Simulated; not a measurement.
# The complex V_F-H in LiF (Fm-3m) at charge 0

One charge state (0) of a complex in LiF (Fm-3m), run in a cell of 54 host atoms with 1 F taken out and 1 H put in.

Method: plane-wave PAW DFT, PBEsol; relaxation and single points of a defect supercell.

### Step 1. Starting point

The cell holds 54 atoms: 27 Li, 26 F and 1 H. Cell: a = 8.499 Å, b = 8.499 Å, c = 8.499 Å, α = 60.0°, β = 60.0°, γ = 60.0°. It derives from LiF (space group Fm-3m). Nearest the centre at fractional (0.500, 0.500, 0.500): H54 at 0.34 Å, Li28 at 2.00 Å, Li34 at 2.00 Å, Li32 at 2.00 Å, Li44 at 2.00 Å, Li46 at 2.00 Å, Li50 at 2.00 Å, F12 at 2.83 Å.

Known beforehand: the electronic dielectric constant, 2.09, and the static one, 9.46, from a response run on this crystal (DFPT, PBEsol) at that run's own cell.

The cell's shortest repeat is 8.5 Å.

Spin is on, and the cell's moment is fixed at 2 μB.

### Step 2. Geometry, PBEsol

Random displacements of about 0.05 Å break the site symmetry at the start, so that the relaxation can reach a distorted minimum if there is one. Forces are taken at one point at (¼, ¼, ¼). The moment is locked at 2 μB to get this spin state; other moments, where tried, are runs of their own.

File q0_M2.relax/input.yaml:

```yaml
crystal:
  lattice:
    - [0.0, 6.00988155, 6.00988155]
    - [6.00988155, 0.0, 6.00988155]
    - [6.00988155, 6.00988155, 0.0]
  atoms:
    - { symbol: Li, position: [0.0, 0.0, 0.0] }
    - { symbol: F, position: [0.16666667, 0.16666667, 0.16666667] }
    - { symbol: Li, position: [0.0, 0.0, 0.33333333] }
    - { symbol: F, position: [0.16666667, 0.16666667, 0.5] }
    - { symbol: Li, position: [0.0, 0.0, 0.66666667] }
    - { symbol: F, position: [0.16666667, 0.16666667, 0.83333333] }
    - { symbol: Li, position: [0.0, 0.33333333, 0.0] }
    - { symbol: F, position: [0.16666667, 0.5, 0.16666667] }
    - { symbol: Li, position: [0.0, 0.33333333, 0.33333333] }
    - { symbol: F, position: [0.16666667, 0.5, 0.5] }
    - { symbol: Li, position: [0.0, 0.33333333, 0.66666667] }
    - { symbol: F, position: [0.16666667, 0.5, 0.83333333] }
    - { symbol: Li, position: [0.0, 0.66666667, 0.0] }
    - { symbol: F, position: [0.16666667, 0.83333333, 0.16666667] }
    - { symbol: Li, position: [0.0, 0.66666667, 0.33333333] }
    - { symbol: F, position: [0.16666667, 0.83333333, 0.5] }
    - { symbol: Li, position: [0.0, 0.66666667, 0.66666667] }
    - { symbol: F, position: [0.16666667, 0.83333333, 0.83333333] }
    - { symbol: Li, position: [0.33333333, 0.0, 0.0] }
    - { symbol: F, position: [0.5, 0.16666667, 0.16666667] }
    - { symbol: Li, position: [0.33333333, 0.0, 0.33333333] }
    - { symbol: F, position: [0.5, 0.16666667, 0.5] }
    - { symbol: Li, position: [0.33333333, 0.0, 0.66666667] }
    - { symbol: F, position: [0.5, 0.16666667, 0.83333333] }
    - { symbol: Li, position: [0.33333333, 0.33333333, 0.0] }
    - { symbol: F, position: [0.5, 0.5, 0.16666667] }
    - { symbol: Li, position: [0.33333333, 0.33333333, 0.33333333] }
    - { symbol: Li, position: [0.33333333, 0.33333333, 0.66666667] }
    - { symbol: F, position: [0.5, 0.5, 0.83333333] }
    - { symbol: Li, position: [0.33333333, 0.66666667, 0.0] }
    - { symbol: F, position: [0.5, 0.83333333, 0.16666667] }
    - { symbol: Li, position: [0.33333333, 0.66666667, 0.33333333] }
    - { symbol: F, position: [0.5, 0.83333333, 0.5] }
    - { symbol: Li, position: [0.33333333, 0.66666667, 0.66666667] }
    - { symbol: F, position: [0.5, 0.83333333, 0.83333333] }
    - { symbol: Li, position: [0.66666667, 0.0, 0.0] }
    - { symbol: F, position: [0.83333333, 0.16666667, 0.16666667] }
    - { symbol: Li, position: [0.66666667, 0.0, 0.33333333] }
    - { symbol: F, position: [0.83333333, 0.16666667, 0.5] }
    - { symbol: Li, position: [0.66666667, 0.0, 0.66666667] }
    - { symbol: F, position: [0.83333333, 0.16666667, 0.83333333] }
    - { symbol: Li, position: [0.66666667, 0.33333333, 0.0] }
    - { symbol: F, position: [0.83333333, 0.5, 0.16666667] }
    - { symbol: Li, position: [0.66666667, 0.33333333, 0.33333333] }
    - { symbol: F, position: [0.83333333, 0.5, 0.5] }
    - { symbol: Li, position: [0.66666667, 0.33333333, 0.66666667] }
    - { symbol: F, position: [0.83333333, 0.5, 0.83333333] }
    - { symbol: Li, position: [0.66666667, 0.66666667, 0.0] }
    - { symbol: F, position: [0.83333333, 0.83333333, 0.16666667] }
    - { symbol: Li, position: [0.66666667, 0.66666667, 0.33333333] }
    - { symbol: F, position: [0.83333333, 0.83333333, 0.5] }
    - { symbol: Li, position: [0.66666667, 0.66666667, 0.66666667] }
    - { symbol: F, position: [0.83333333, 0.83333333, 0.83333333] }
    - { symbol: H, position: [0.527894, 0.472106, 0.527894] }
  host:
    repeats: [3, 3, 3]
    atoms:
      - { symbol: Li, position: [0.0, 0.0, 0.0] }
      - { symbol: F, position: [0.5, 0.5, 0.5] }
basis:
  ecutwfc: 420
  xc_grid: 2
hamiltonian:
  xc: pbesol
  pseudopotentials: { kind: paw, paw: { folder: soft_1 }, xc_functional: pbe }
kpoints:
  mp_grid: { grid: [1, 1, 1], shift: [0.25, 0.25, 0.25] }
magnetization:
  spin_polarized: true
  initial_magnetization: 2
  spin_locking: { lock_magnetization: hard }
scf:
  occupations: { method: fixed }
  max_iter: 100
output:
  forces: true
  charged_corrections:
    epsilon: 2.09
    static_epsilon: 9.46
    defect_position: [0.5, 0.5, 0.5]
relax:
  f_tol: 0.02
  max_steps: 80
  random_displacement: { amplitude: 0.05, seed: 2977 }
checkpoint:
  write: "../q0_M2.relax.run"
  compress: false
  write_wavefunctions: true
  write_every: 100000
```

The run is started by

```sh
$ dft run input.yaml --threads 4 --pin off --max-ram 7536MiB --backend cpu --events-out ev --progress --plain --runs-dir out
```

Numbers of over 12 decimals in the logs are rounded to 6 here.

What it wrote:

```text
[... repeated set-up lines and file paths are left out, and long positions are rounded to six places ...]
Engine: dft, aarch64-unknown-linux-gnu
Pseudopotentials: kind: paw
Pseudopotential: Li, paw, valence charge 3, recommended cutoff 420 eV (normal), soft_1/Li.paw
Pseudopotential: F, paw, valence charge 7, recommended cutoff 420 eV (normal), soft_1/F.paw
Pseudopotential: H, paw, valence charge 1, recommended cutoff 420 eV (normal), soft_1/H.paw
Functional definition: PBEsol
  exchange = pbesol_x
  correlation = pbesol_c
Crystal: 54 atoms, lattice volume = 434.138 Å³
Basis set: ecut = 420 eV, 8441 PW (Γ), exchange–correlation on 120×120×120 points (8 copies of the dense FFT grid, shifted against one another)
Bands: 187, of which v1, the nominal top of the filled ones, is band 132 counted from 1 (131 counted from 0)
Symmetry: 1 space group operations
k-points: 1
Non-local potential: Li, projectors of the file, l = 0: 3, l = 1: 2, l = 2: 1
Non-local potential: F, projectors of the file, l = 0: 2, l = 1: 2, l = 2: 1
Non-local potential: H, projectors of the file, l = 0: 2, l = 1: 1
PAW form: soft (Blöchl's): semilocal exchange-correlation on the pseudo side does not see the compensation charge
PAW frozen core: F, regenerated for the run's functional, and the local potential with it (the file was generated under x = pbe(κ = 0.804, μ = 0.219515), c = pbe(β = 0.066725))
PAW one-centre angular grid: Li, 110 points (default); XC on 64 Gauss nodes
PAW one-centre angular grid: F, 110 points (default); XC on 64 Gauss nodes
PAW one-centre angular grid: H, 110 points (default); XC on 64 Gauss nodes
Initial density: superposition of atomic densities (chi_scale 0.1, normalization cell, long waves kept (reshape's long-wave potential 0.33 eV rms))
Starting moments: Σ|m| = 2 μB on 54 of 54 sites
Initial wavefunctions: pseudopotential atomic-orbital guess
Functional: x = pbesol(κ = 0.804, μ = 0.123457), c = pbesol(β = 0.046)
SCF iter   1: F=—  HF=-26381.330322 eV  |F-HF|=—  |Δ(HF+E_count)|=         —  Δρ=4.19e-2 (↑3.36e-2 ↓4.19e-2)  dr2=2.13e1  dr2_m=2.97e-1  M=2.000 μB ∫|m|=2.006 μB  β_m=0.30  ethr=3.10e-3  ⟨swp⟩=4.0  Hψ=1157  notcnv=0  defer=102
preconditioner: auto → Resta (q_TF=auto, 2.511 Å⁻¹)  ε∞=3.3  [insulator: Δε(μ)=0.049 eV  Ē_g=14.686 eV  n_scr=112 (ndim 8)  ℏωp=22.4 eV  f_vac=0.000  ε∞_Penn≈3.3]
spin=Collinear: Resta preconditioning applied to the charge; magnetization (m = ρ↑ − ρ↓) channel mixes plain (no charge-response kernel on spin).
SCF iter   2: F=—  HF=-26379.845924 eV  |F-HF|=—  |Δ(HF+E_count)|=    1.48e0  Δρ=2.64e-2 (↑2.04e-2 ↓2.64e-2)  dr2=4.78e0  dr2_m=2.91e-1  M=2.000 μB ∫|m|=2.005 μB  β_m=0.39  ethr=3.10e-3  ⟨swp⟩=2.0  Hψ=484  notcnv=0  defer=98
SCF iter   3: F=—  HF=-26381.061982 eV  |F-HF|=—  |Δ(HF+E_count)|=    1.22e0  Δρ=1.65e-2 (↑1.30e-2 ↓1.65e-2)  dr2=1.84e0  dr2_m=1.55e-1  M=2.000 μB ∫|m|=2.007 μB  β_m=0.64  ethr=1.81e-3  ⟨swp⟩=2.0  Hψ=395  notcnv=0  defer=105
SCF iter   4: F=—  HF=-26381.824655 eV  |F-HF|=—  |Δ(HF+E_count)|=   7.63e-1  Δρ=6.10e-3 (↑6.10e-3 ↓5.81e-3)  dr2=3.65e-1  dr2_m=1.09e-2  M=2.000 μB ∫|m|=2.016 μB  β_m=0.59  ethr=6.95e-4  ⟨swp⟩=3.0  Hψ=448  notcnv=0  defer=106
SCF iter   5: F=—  HF=-26381.800658 eV  |F-HF|=—  |Δ(HF+E_count)|=   2.40e-2  Δρ=1.55e-3 (↑1.55e-3 ↓1.40e-3)  dr2=2.25e-2  dr2_m=2.04e-3  M=2.000 μB ∫|m|=2.019 μB  β_m=0.76  ethr=1.38e-4  ⟨swp⟩=2.5  Hψ=475  notcnv=0  defer=105
SCF iter   6: F=—  HF=-26381.814940 eV  |F-HF|=—  |Δ(HF+E_count)|=   1.43e-2  Δρ=7.76e-4 (↑7.03e-4 ↓7.76e-4)  dr2=6.02e-3  dr2_m=2.41e-4  M=2.000 μB ∫|m|=2.016 μB  β_m=0.71  ethr=8.53e-6  ⟨swp⟩=2.5  Hψ=553  notcnv=0  defer=106
SCF iter   7: F=—  HF=-26381.815507 eV  |F-HF|=—  |Δ(HF+E_count)|=   5.67e-4  Δρ=2.90e-4 (↑1.78e-4 ↓2.90e-4)  dr2=7.12e-4  dr2_m=6.70e-5  M=2.000 μB ∫|m|=2.016 μB  β_m=0.72  ethr=2.28e-6  ⟨swp⟩=2.0  Hψ=537  notcnv=0  defer=106
SCF iter   8: F=—  HF=-26381.815634 eV  |F-HF|=—  |Δ(HF+E_count)|=   1.27e-4  Δρ=8.15e-5 (↑7.92e-5 ↓8.15e-5)  dr2=1.16e-4  dr2_m=9.60e-6  M=2.000 μB ∫|m|=2.015 μB  β_m=0.86  ethr=2.70e-7  ⟨swp⟩=2.0  Hψ=464  notcnv=0  defer=106
SCF iter   9: F=—  HF=-26381.815670 eV  |F-HF|=—  |Δ(HF+E_count)|=   3.62e-5  Δρ=4.20e-5 (↑3.33e-5 ↓4.20e-5)  dr2=1.35e-5  dr2_m=1.10e-6  M=2.000 μB ∫|m|=2.015 μB  β_m=0.81  ethr=4.41e-8  ⟨swp⟩=2.0  Hψ=463  notcnv=0  defer=106
SCF iter  10: F=—  HF=-26381.815672 eV  |F-HF|=—  |Δ(HF+E_count)|=   1.89e-6  Δρ=1.93e-5 (↑1.83e-5 ↓1.93e-5)  dr2=4.25e-6  dr2_m=3.60e-7  M=2.000 μB ∫|m|=2.015 μB  β_m=0.79  ethr=3.79e-9  ⟨swp⟩=3.0  Hψ=804  notcnv=0
SCF iter  11: F=-26381.815673 eV  HF=-26381.815673 eV  |F-HF|=4.32e-8  |Δ(HF+E_count)|=   1.20e-6  Δρ=5.86e-6 (↑4.54e-6 ↓5.86e-6)  dr2=4.85e-7  dr2_m=3.42e-8  M=2.000 μB ∫|m|=2.015 μB  ethr=1.61e-9  ⟨swp⟩=3.0  Hψ=785  notcnv=0
SCF 1 converged in 11 iterations: F = -26381.815673 eV  dr2 = 4.85e-7
  greatest PAW one-centre occupation: 1.000 electrons in one spin orbital (limit 2), on the Li atom at site 45 (counted from 0), in its partial waves of l = 0
relax step   1: F+E_penalty+E_count = -26381.81567299 eV  Δ(F+E_penalty+E_count) = +0.000e0 eV  max|allowed force component| = 1.857e0 eV/Å  Δτ_max = 0.0000 Å  (11 SCF iters, dr2 threshold 1.00e-5 eV, accepted)
[... the SCF cycles and remarks between the steps are left out from here to the last step ...]
relax step   2: F+E_penalty+E_count = -26382.56242372 eV  Δ(F+E_penalty+E_count) = -7.468e-1 eV  max|allowed force component| = 1.058e0 eV/Å  Δτ_max = 0.1945 Å  (6 SCF iters, dr2 threshold 1.00e-4 eV, accepted)
relax step   3: F+E_penalty+E_count = -26383.04797942 eV  Δ(F+E_penalty+E_count) = -4.856e-1 eV  max|allowed force component| = 6.306e-1 eV/Å  Δτ_max = 0.1952 Å  (6 SCF iters, dr2 threshold 6.99e-5 eV, accepted)
relax step   4: F+E_penalty+E_count = -26383.32567904 eV  Δ(F+E_penalty+E_count) = -2.777e-1 eV  max|allowed force component| = 4.724e-1 eV/Å  Δτ_max = 0.1910 Å  (6 SCF iters, dr2 threshold 1.00e-4 eV, accepted)
relax step   5: F+E_penalty+E_count = -26383.50447815 eV  Δ(F+E_penalty+E_count) = -1.788e-1 eV  max|allowed force component| = 4.490e-1 eV/Å  Δτ_max = 0.1953 Å  (6 SCF iters, dr2 threshold 7.93e-5 eV, accepted)
relax step   6: F+E_penalty+E_count = -26383.67016797 eV  Δ(F+E_penalty+E_count) = -1.657e-1 eV  max|allowed force component| = 4.335e-1 eV/Å  Δτ_max = 0.1963 Å  (6 SCF iters, dr2 threshold 1.00e-4 eV, accepted)
relax step   7: F+E_penalty+E_count = -26383.83668047 eV  Δ(F+E_penalty+E_count) = -1.665e-1 eV  max|allowed force component| = 3.908e-1 eV/Å  Δτ_max = 0.1960 Å  (6 SCF iters, dr2 threshold 1.00e-4 eV, accepted)
relax step   8: F+E_penalty+E_count = -26383.98835820 eV  Δ(F+E_penalty+E_count) = -1.517e-1 eV  max|allowed force component| = 2.852e-1 eV/Å  Δτ_max = 0.1954 Å  (6 SCF iters, dr2 threshold 1.00e-4 eV, accepted)
relax step   9: F+E_penalty+E_count = -26384.10140205 eV  Δ(F+E_penalty+E_count) = -1.130e-1 eV  max|allowed force component| = 1.807e-1 eV/Å  Δτ_max = 0.2000 Å  (6 SCF iters, dr2 threshold 4.33e-5 eV, accepted)
relax step  10: F+E_penalty+E_count = -26384.16440581 eV  Δ(F+E_penalty+E_count) = -6.300e-2 eV  max|allowed force component| = 4.741e-2 eV/Å  Δτ_max = 0.2000 Å  (6 SCF iters, dr2 threshold 1.31e-5 eV, accepted)
SCF iter   1: F=—  HF=-26384.145253 eV  |F-HF|=—  |Δ(HF+E_count)|=         —  Δρ=1.90e-3 (↑1.90e-3 ↓1.54e-3)  dr2=8.36e-3  dr2_m=6.99e-3  M=2.000 μB ∫|m|=2.038 μB  β_m=0.30  ethr=2.98e-5  ⟨swp⟩=5.0  Hψ=761  notcnv=0  defer=105
SCF iter   2: F=—  HF=-26384.156188 eV  |F-HF|=—  |Δ(HF+E_count)|=   1.09e-2  Δρ=1.40e-3 (↑1.40e-3 ↓1.10e-3)  dr2=4.59e-3  dr2_m=3.73e-3  M=2.000 μB ∫|m|=2.038 μB  β_m=0.65  ethr=3.17e-6  ⟨swp⟩=2.5  Hψ=551  notcnv=0  defer=102
SCF iter   3: F=—  HF=-26384.169019 eV  |F-HF|=—  |Δ(HF+E_count)|=   1.28e-2  Δρ=1.72e-4 (↑1.72e-4 ↓1.64e-4)  dr2=2.65e-4  dr2_m=6.72e-6  M=2.000 μB ∫|m|=2.038 μB  β_m=0.58  ethr=1.74e-6  ⟨swp⟩=3.0  Hψ=549  notcnv=0  defer=106
SCF iter   4: F=—  HF=-26384.168974 eV  |F-HF|=—  |Δ(HF+E_count)|=   4.47e-5  Δρ=5.58e-5 (↑4.53e-5 ↓5.58e-5)  dr2=2.04e-5  dr2_m=2.92e-6  M=2.000 μB ∫|m|=2.038 μB  β_m=0.75  ethr=1.00e-7  ⟨swp⟩=2.0  Hψ=479  notcnv=0  defer=97
SCF iter   5: F=—  HF=-26384.169552 eV  |F-HF|=—  |Δ(HF+E_count)|=   5.77e-4  Δρ=1.37e-5 (↑1.18e-5 ↓1.37e-5)  dr2=1.89e-6  dr2_m=1.31e-7  M=2.000 μB ∫|m|=2.038 μB  β_m=0.81  ethr=7.74e-9  ⟨swp⟩=2.0  Hψ=544  notcnv=0  defer=96
SCF iter   6: F=—  HF=-26384.169553 eV  |F-HF|=—  |Δ(HF+E_count)|=   1.11e-6  Δρ=6.45e-6 (↑6.18e-6 ↓6.45e-6)  dr2=4.05e-7  dr2_m=1.03e-8  M=2.000 μB ∫|m|=2.038 μB  β_m=0.72  ethr=7.15e-10  ⟨swp⟩=2.0  Hψ=542  notcnv=0  defer=97
iter 7 did not close the SCF: its close was put off for a magnetic moment that had not settled (scf_convergence_deferred on its scf_iter line)
SCF iter   7: F=-26384.169553 eV  HF=-26384.169553 eV  |F-HF|=3.23e-9  |Δ(HF+E_count)|=   5.06e-8  Δρ=2.20e-6 (↑1.82e-6 ↓2.20e-6)  dr2=3.64e-8  dr2_m=4.68e-9  M=2.000 μB ∫|m|=2.038 μB  β_m=0.81  ethr=3.79e-11  ⟨swp⟩=3.0  Hψ=880  notcnv=0
SCF iter   8: F=-26384.169553 eV  HF=-26384.169553 eV  |F-HF|=2.55e-10  |Δ(HF+E_count)|=   1.47e-8  Δρ=5.29e-7 (↑5.29e-7 ↓4.83e-7)  dr2=2.71e-9  dr2_m=1.82e-10  M=2.000 μB ∫|m|=2.038 μB  ethr=1.38e-11  ⟨swp⟩=1.0  Hψ=894  notcnv=0
SCF 11 converged in 8 iterations: F = -26384.169553 eV  dr2 = 2.71e-9
relax step  11: F+E_penalty+E_count = -26384.16955269 eV  Δ(F+E_penalty+E_count) = -5.147e-3 eV  max|allowed force component| = 1.138e-2 eV/Å  Δτ_max = 0.0649 Å  (8 SCF iters, accepted)
NSCF: frozen V_eff on 1 k-points
the band table was solved once a step of the walk had ended and its energy, with any forces and stress, was formed, with the checks that follow a solve (1805 applications of the Hamiltonian). They found nothing against the state; [...]
SCF converged after 8 iterations
Stability checked in part: among states of this total moment the steps that led to this state did not find it unstable. No probe was made; neither looks for a lower state of another moment (fixed_total_moment; see scf.lower_state_search)
Magnetization: 2.0000 μB (133.0000 up, 131.0000 down)
Absolute magnetization: 2.0373 μB (∫|ρ↑−ρ↓|, with the PAW one-centre terms)
Spin contamination: 0.0023 ħ² per cell (⟨S²⟩ above its minimum at these occupations)
Per-site moments (μB) at R_I (Å): [(9.216761019701547e-5, 0.824199), (0.000100324, 0.819178), (0.000723203, 0.821305), [... 51 left out ...]
Free energy (F): -26384.169553 eV
Harris-Foulkes:  -26384.169553 eV  (|F-HF|=2.55e-10)
Internal energy: -26384.169553 eV  (E = F + TS)
E sigma→0 (E₀):  -26384.169553 eV
Fermi energy:    6.769926 (↑ 7.343327, ↓ 0.855026) eV
--- Per-component energies (eV) ---
  E_band       = -3136.405020
  E_kinetic    = 5643.945063
  E_local      = -17547.223184  (includes V_loc(G=0)·N_el)
  E_nonlocal   = 1754.151270
  E_hartree    = 6131.264556
  E_xc         = -2250.983580
  E_vxc        = -2908.295703  (∫ρ·V_xc dr)
  E_paw        = -5767.210709  (= ΣΔE_a)
  E_vpaw       = -2341.539619  (= ΣTr[D̂ρ^β])
  E_aug_tail   = 0.024814  (compensation charges beyond the density's cutoff)
  E_ewald      = -14349.241291
  E_core_change = 1.103509  (= ΣΔE_core)
  E_smearing   = -0.000000  (= −TS)
  E_closure    = 0.000000  (closes the sum)
  Σ components = -26384.169553   (vs F -26384.169553, Δ=0.00e0)
--- Forces (eV/Å), atoms counted from 1 ---
  atom   1  Li    -0.00212353    -0.00179857    -0.00233001
  atom   2  F     -0.00082607    -0.00077280    -0.00084346
  [... 7 atoms left out ...]
  atom  10  F      0.00128812     0.00138245     0.00105336
  [... 13 atoms left out ...]
  atom  24  F     -0.00073215    -0.00086431    -0.00296119
  [... 3 atoms left out ...]
  atom  28  Li    -0.00068982    -0.00087374     0.00087910
  [... 2 atoms left out ...]
  atom  31  F     -0.00099183    -0.00239134     0.00031608
  atom  32  Li    -0.00018062     0.00230804     0.00004670
  [... 1 atom left out ...]
  atom  34  Li    -0.00317348     0.00499476     0.00441517
  [... 9 atoms left out ...]
  atom  44  Li     0.00111482    -0.00095799    -0.00053127
  [... 1 atom left out ...]
  atom  46  Li     0.00600090    -0.00520458     0.00595362
  [... 3 atoms left out ...]
  atom  50  Li     0.00465691     0.00541737    -0.00243778
  [... 3 atoms left out ...]
  atom  54  H     -0.00211812    -0.00644434    -0.00088810
  max |Σ_I F_I| component: 1.05e-5 eV/Å
--- Band table (eV) ---
  k-point 0 ↑: bands = ["-39.4227", "-39.4053", "-39.3967", "-39.3952", [... 179 left out ...] "18.2102", "18.7149", "18.7954", "18.8055"]
  k-point 0 ↓: bands = ["-39.3978", "-39.3710", "-39.3617", "-39.3603", [... 179 left out ...] "18.3848", "18.8537", "19.0665", "19.0728"]
--- Relaxed structure (11 steps of the walk, 11 accepted, 0 SCFs on fresh bases) ---
  F+E_penalty+E_count = -26384.16955269 eV   max|allowed force component| = 1.138e-2 eV/Å
  atoms:
    - { symbol: Li, position: [-0.001842, -0.002988, -0.001078] }
    - { symbol: F, position: [0.164412, 0.163190, 0.165204] }
    [... 7 atoms left out ...]
    - { symbol: F, position: [0.163746, 0.497373, 0.499350] }
    [... 13 atoms left out ...]
    - { symbol: F, position: [0.498282, 0.161544, 0.834100] }
    [... 3 atoms left out ...]
    - { symbol: Li, position: [0.328486, 0.327289, 0.666715] }
    [... 2 atoms left out ...]
    - { symbol: F, position: [0.498215, 0.832028, 0.163639] }
    - { symbol: Li, position: [0.328458, 0.664718, 0.329272] }
    [... 1 atom left out ...]
    - { symbol: Li, position: [0.319639, 0.669255, 0.671304] }
    [... 9 atoms left out ...]
    - { symbol: Li, position: [0.665932, 0.327275, 0.329285] }
    [... 1 atom left out ...]
    - { symbol: Li, position: [0.670647, 0.317791, 0.671458] }
    [... 3 atoms left out ...]
    - { symbol: Li, position: [0.670432, 0.669219, 0.320586] }
    [... 3 atoms left out ...]
    - { symbol: H, position: [0.592004, 0.589362, 0.593211] }
```

It took 2 min on 4 threads of Arm Neoverse N1, shared host; peak memory 1.2 GiB.

Step by step:

```
step  energy less that of the first step (eV)  largest force component (eV/Å)
   1                                   0.0000                          1.8565
   2                                  -0.7468                          1.0578
   3                                  -1.2323                          0.6306
   4                                  -1.5100                          0.4724
   5                                  -1.6888                          0.4490
   6                                  -1.8545                          0.4335
   7                                  -2.0210                          0.3908
   8                                  -2.1727                          0.2852
   9                                  -2.2857                          0.1807
  10                                  -2.3487                          0.0474
  11                                  -2.3539                          0.0114
```

The atoms that moved most (Å, from the sites as typed, ahead of the random displacement, the mean shift of all atoms taken out):

```csv
atom,dx,dy,dz,length
H54,1.098,0.777,1.096,1.735
Li52,0.107,0.112,0.108,0.189
F29,0.062,0.067,-0.148,0.174
F45,-0.147,0.066,0.062,0.173
F33,0.058,-0.138,0.059,0.161
Li46,-0.064,0.052,-0.064,0.104
Li34,0.044,-0.055,-0.061,0.093
Li50,-0.060,-0.054,0.044,0.092
```

The largest force component ends at 0.0114 eV/Å, within the tolerance of 0.02 eV/Å. The energy fell by 2.35 eV, counted from the randomly displaced start.

Neighbours of the ideal centre at the end:

```csv
atom,distance (Å)
H54,1.906
Li50,2.043
Li34,2.049
Li32,2.058
Li46,2.058
Li44,2.065
Li28,2.069
F31,2.841
F16,2.844
F43,2.846
F12,2.853
F39,2.855
F24,2.858
F26,2.868
F10,2.872
F22,2.878
```

Neighbours of the added atoms: H54: Li52 1.75, F29 1.84, F45 1.85 Å.

[end of part 1 of 2]

[Logs are printed without paths, hosts, clocks, repeated set-up lines and the standing remarks that a program may print on its own settings, such as how far it seeks lower states.]

[Hosts, paths, dates, database ids (printed as entryN), source tags and the programs' standing remarks are cut or masked in the printed files.]

[A defect's name tells the site on which it was built; relaxed atoms can leave that site.]

[For some hosts the program warned that the k-mesh of the response run may be too coarse for force constants and the static dielectric constant; such warnings are not shown here.]
